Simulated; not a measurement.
# Charge state −2 of S_i (6-fold void) in CdS (P6_3mc), part 2 of 2

Wanted: the geometry of S_i (6-fold void) at charge −2 in CdS (P6_3mc), and the states that it brings. We take a cell of 72 host atoms with 1 S put in.

Plane-wave PAW DFT, r2SCAN and PBEsol; relaxation and single points of a defect supercell at fixed charge in a uniform background.

So far: The structure; Relaxation, r2SCAN.

### Step 3. Single point on the relaxed structure

Level of this step: plane-wave PAW DFT, r2SCAN; single point of a charged defect supercell on the structure relaxed with r2SCAN; PAW set soft_1.

Defect states can disperse in a cell of this size, so the energy is taken again at a 2×2×2 shifted mesh, on the relaxed structure. This run also reports how far each state near the gap is spread.

The sampling is now a 2×2×2 shifted mesh.

The input, qm2.point/input.yaml:

```yaml
crystal:
  checkpoint: "../qm2.relax.run"
  host: checkpoint
total_charge: -2
basis:
  ecutwfc: 500
  xc_grid: 2
hamiltonian:
  xc: r2scan
  pseudopotentials: { kind: paw, paw: { folder: soft_1 } }
kpoints:
  mp_grid: { grid: [2, 2, 2], shift: [0.5, 0.5, 0.5] }
scf:
  occupations: { method: fermi_dirac, width: 0.01 }
  max_iter: 80
output:
  forces: true
  eigenvalues: true
  charged_corrections:
    epsilon: [6.29, 6.29, 6.38]
    static_epsilon: [9.82, 9.82, 10.49]
    defect_position: [0.278919, 0.721081, 0.09425]
  eigenstates: { localisation: true }
  populations: true
  band_densities: [{ bands: [v1, v1] }, { bands: [c1, c1] }]
  write_density: true
  write_potential: true
  volumetric_format: npy
  elf: true
checkpoint:
  read: "../qm2.relax.run"
  write: "../qm2.point.run"
  compress: false
  write_wavefunctions: false
  write_every: 100000
```

Launch:

```
$ dft run input.yaml --threads 32 --pin off --max-ram 56524MiB --backend cuda --events-out ev --progress --plain --runs-dir out --max-vram 78GiB
```

Log:

```text
crystal.checkpoint: the structure is that of <dir>, a `relax` run, at its step 11: its result, under r2scan at a charge of -2 e; 73 atoms read, 0 with a starting moment; crystal.structure_sha256 for t [...]
[...]
Crystal: 73 atoms, lattice volume = 1829.073 Å³
Basis set: ecut = 500 eV, 46549 PW (Γ), exchange–correlation on 192×192×200 points (8 copies of the dense FFT grid, shifted against one another)
Bands: 567, of which v1, the nominal top of the filled ones, is band 472 counted from 1 (471 counted from 0)
[...]
k-points: 4 of 8 (time reversal used)
[...]
SCF iter   2: F=—  HF=-331212.184874 eV  |F-HF|=—  |Δ(HF+E_count)|=   1.32e-2  Δρ=3.96e-4  dr2=2.56e-3  dr2_τ=5.31e-5  ethr=1.08e-6  ⟨swp⟩=2.0  Hψ=2608  notcnv=0
[...]
SCF iter   6: F=—  HF=-331212.205502 eV  |F-HF|=—  |Δ(HF+E_count)|=   1.57e-7  Δρ=2.46e-6  dr2=1.08e-7  dr2_τ=7.43e-9  ethr=1.12e-10  ⟨swp⟩=2.0  Hψ=3974  notcnv=0
SCF iter   7: F=-331212.205502 eV  HF=-331212.205502 eV  |F-HF|=2.68e-9  |Δ(HF+E_count)|=   4.85e-8  Δρ=7.45e-7  dr2=1.19e-8  dr2_τ=6.44e-10  ethr=1.06e-11  ⟨swp⟩=15.5  Hψ=22214  notcnv=0
SCF 1 converged in 7 iterations: F = -331212.205502 eV  dr2 = 1.19e-8
[...]
SCF converged after 7 iterations
Free energy (F): -331212.205502 eV
[...]
--- Löwdin populations: 73 sites ---
[...]
spilling = 0.007246 (of n_electrons = 944.000000)
--- Band densities, each state counted as filled ---
[...]
```

Wall time 9.3 s (1 × NVIDIA GB200 with 32 threads of Arm Neoverse V2, shared host); peak memory 4.2 GiB; 89 s of CPU time.

Under r2SCAN at a 2×2×2 shifted mesh the largest force component on this structure is 0.04 eV/Å.

From eigenstates.tsv, first k-point; energies on the run's zero. The participation number counts the atoms that a state is spread over, of 73; bands count from 0.

```csv
spin,band,energy (eV),occupation,participation,largest share on,share
both,466,6.109,2.00,36.1,S36,0.08
both,467,6.213,2.00,38.9,S36,0.06
both,468,6.271,2.00,32.9,S12,0.06
both,469,7.133,2.00,5.9,S73,0.38
both,470,7.228,2.00,6.0,S73,0.38
both,471,7.308,2.00,6.4,S73,0.35
both,472,9.116,0.00,69.8,Cd53,0.02
both,473,9.658,0.00,56.1,Cd5,0.03
both,474,9.758,0.00,58.9,Cd14,0.03
both,475,9.926,0.00,63.0,Cd54,0.03
both,476,10.166,0.00,58.0,Cd69,0.04
```

Under r2SCAN at the first k-point of a 2×2×2 shifted mesh, the highest filled state is spread over 6 of 73 atoms, and the lowest empty one, 1.81 eV above it, is spread over 70 of 73 atoms.

### Step 4. Single point on the relaxed structure, PBEsol

PBEsol on the same structure is run to see how far the result rests on the functional, though not on the errors that semilocal functionals share; the sampling changes too, to one point at (¼, ¼, ¼), so differences hold both changes. This run also reports how far each state near the gap is spread.

The sampling is now one point at (¼, ¼, ¼).

The input, qm2.pbesol/input.yaml:

```yaml
crystal:
  checkpoint: "../qm2.relax.run"
  host: checkpoint
total_charge: -2
basis:
  ecutwfc: 420
  xc_grid: 2
hamiltonian:
  xc: pbesol
  pseudopotentials: { kind: paw, paw: { folder: soft_1 }, xc_functional: pbe }
kpoints:
  mp_grid: { grid: [1, 1, 1], shift: [0.25, 0.25, 0.25] }
scf:
  occupations: { method: fermi_dirac, width: 0.01 }
  max_iter: 80
output:
  forces: true
  eigenvalues: true
  charged_corrections:
    epsilon: [6.29, 6.29, 6.38]
    static_epsilon: [9.82, 9.82, 10.49]
    defect_position: [0.278919, 0.721081, 0.09425]
  eigenstates: { localisation: true }
  populations: true
  band_densities: [{ bands: [v1, v1] }, { bands: [c1, c1] }]
  write_density: true
  write_potential: true
  volumetric_format: npy
checkpoint:
  write: "../qm2.pbesol.run"
  compress: false
  write_wavefunctions: false
  write_every: 100000
```

Log:

```text
[...]
Crystal: 73 atoms, lattice volume = 1829.073 Å³
Basis set: ecut = 420 eV, 35769 PW (Γ), exchange–correlation on 180×180×192 points (8 copies of the dense FFT grid, shifted against one another)
Bands: 567, of which v1, the nominal top of the filled ones, is band 472 counted from 1 (471 counted from 0)
[...]
k-points: 1
[...]
SCF iter   2: F=—  HF=-327398.626968 eV  |F-HF|=—  |Δ(HF+E_count)|=    1.28e0  Δρ=1.28e-2  dr2=2.47e0  ethr=8.40e-4  ⟨swp⟩=2.0  Hψ=656  notcnv=0  defer=89
[...]
SCF iter   9: F=—  HF=-327398.337689 eV  |F-HF|=—  |Δ(HF+E_count)|=   2.60e-6  Δρ=4.10e-6  dr2=4.31e-7  ethr=3.22e-10  ⟨swp⟩=2.0  Hψ=912  notcnv=0  defer=91
SCF iter  10: F=-327398.337689 eV  HF=-327398.337689 eV  |F-HF|=9.90e-9  |Δ(HF+E_count)|=   2.82e-7  Δρ=1.87e-6  dr2=7.95e-8  ethr=1.06e-11  ⟨swp⟩=21.0  Hψ=8024  notcnv=0
SCF 1 converged in 10 iterations: F = -327398.337689 eV  dr2 = 7.95e-8
[...]
SCF converged after 10 iterations
Free energy (F): -327398.337689 eV
[...]
--- Löwdin populations: 73 sites ---
[...]
spilling = 0.008032 (of n_electrons = 944.000000)
--- Band densities, each state counted as filled ---
[...]
```

The job ended after 2.9 s (1 × NVIDIA GB200 with 32 threads; peak memory 1.7 GiB).

Under PBEsol at one point at (¼, ¼, ¼) the largest force component on this structure is 0.16 eV/Å, so it isn't at rest in these settings.

Under PBEsol at one point at (¼, ¼, ¼), the highest filled state is spread over 7 of 73 atoms, and the lowest empty one, 1.39 eV above it, is spread over 70 of 73 atoms.

### Step 5. What came out

| Item | Value |
| --- | --- |
| charge | −2 |
| total moment | none, the run has no spin polarisation |
| energy gained in the first finished relaxation of this state as set up | 5.48 eV, from the start as set up |
| largest displacement from the places given at the start (r2SCAN) | 1.19 Å |
| neighbours of S73 (r2SCAN) | Cd 2.55, Cd 2.57, Cd 2.57, Cd 2.88, Cd 2.89, Cd 2.98 Å |
| highest filled state at the first k-point (r2SCAN, 2×2×2 shifted mesh) | spread over 6 of 73 atoms |
| lowest empty state at the first k-point (r2SCAN, 2×2×2 shifted mesh) | 1.81 eV above it, spread over 70 of 73 atoms |
| highest filled state at the first k-point (PBEsol, one point at (¼, ¼, ¼)) | spread over 7 of 73 atoms |
| lowest empty state at the first k-point (PBEsol, one point at (¼, ¼, ¼)) | 1.39 eV above it, spread over 70 of 73 atoms |

What this shows: At charge −2 the cell relaxes by 5.48 eV from its start (a figure that depends in part on that start) in its first finished relaxation; after the last one (r2SCAN) atoms stand up to 1.19 Å from the places given at the start; at the first k-point (r2SCAN, 2×2×2 shifted mesh) the highest filled state is spread over 6 of 73 atoms and the lowest empty one lies 1.81 eV above it. The energy fell by 5.477 eV from the randomly displaced start; against the sites as typed, S73 ends farthest off, by 1.19 Å, once the mean shift is taken out. S73 ends 1.19 Å from where it was put, so the defect's name tells the start alone. Atoms in the farther half of the cell moved by 0.10 Å (median): the host may distort by itself, the coarse k-points may move its atoms, or the cell is too small for the defect's strain, so these moves and energies may not be those of an isolated defect. Keep in mind (r2SCAN results): r2SCAN makes the gap too small and tends to spread out bound carriers; spin–orbit coupling, which can matter with heavy atoms, is left out.

[Logs are printed without paths, hosts, clocks, repeated set-up lines and the standing remarks that a program may print on its own settings, such as how far it seeks lower states.]

[Hosts, paths, dates, database ids (printed as entryN), source tags and the programs' standing remarks are cut or masked in the printed files.]

[A defect's name tells the site on which it was built; relaxed atoms can leave that site.]

[For some hosts the program warned that the k-mesh of the response run may be too coarse for force constants and the static dielectric constant; such warnings are not shown here.]
